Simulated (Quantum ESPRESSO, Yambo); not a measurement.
Two runs on LiBr (Fm-3m).

```xyz
2
Lattice="0.0000 2.7507 2.7506 2.7506 0.0000 2.7506 2.7506 2.7507 0.0000" Properties=species:S:1:pos:R:3 pbc="T T T"
Li    0.0000    0.0000    0.0000
Br    2.7506    2.7507    2.7506
```

The cell and positions come from the Crystallography Open Database and are kept as given unless a step says otherwise.

The first (Yambo, G0W0 on PBE, norm-conserving files, 4×4×4 mesh, 210 bands, screening to 231.3 eV, Godby-Needs plasmon pole) moved the gap on the mesh from 4.94 eV to 7.90 eV.

**Question.** What gap does the second give (Yambo, one-shot COHSEX on PBE, norm-conserving files, 4×4×4 mesh, 210 bands, screening to 231.3 eV, static)?

8.97 eV, that is +1.06 eV from the first. The static limit lacks the factor Z and usually overshoots.

In the one-shot COHSEX run levels were corrected at 1 k point alone, so a gap called «on the mesh» is the least over those, and an edge elsewhere would be missed.

The 4×4×4 mesh is coarse for this cell, which bears on the long-range parts of exchange and screening.

Measured cost of this study's runs, whether or not they are used above (PBE, LiBr, 2 atoms, cutoff 76 Ry), all on 4 MPI ranks of Arm Neoverse V2, shared host:

| program | run | k-mesh | bands | wall time |
| --- | --- | --- | --- | --- |
| Quantum ESPRESSO's pw.x | SCF | 6×6×6 | – | 4 s |
| Quantum ESPRESSO's pw.x | states at fixed density | 4×4×4 | 501 | 53 s |

Each time is that of one step. Some steps read the files of earlier runs, which need not all be listed here.

[Paths, hosts, dates, memory and timing lines, banners, echoed tables and standing remarks are left out of the program output.]

[Logs are printed without paths, hosts, clocks, repeated set-up lines and the standing remarks that a program may print on its own settings, such as how far it seeks lower states.]

[Runs of the session that timed out or met a known fault of the program may be left out.]

[Hosts, paths, dates, database ids (printed as entryN), source tags and the programs' standing remarks are cut or masked in the printed files.]

[This study's Quantum ESPRESSO runs used version 7.5.]
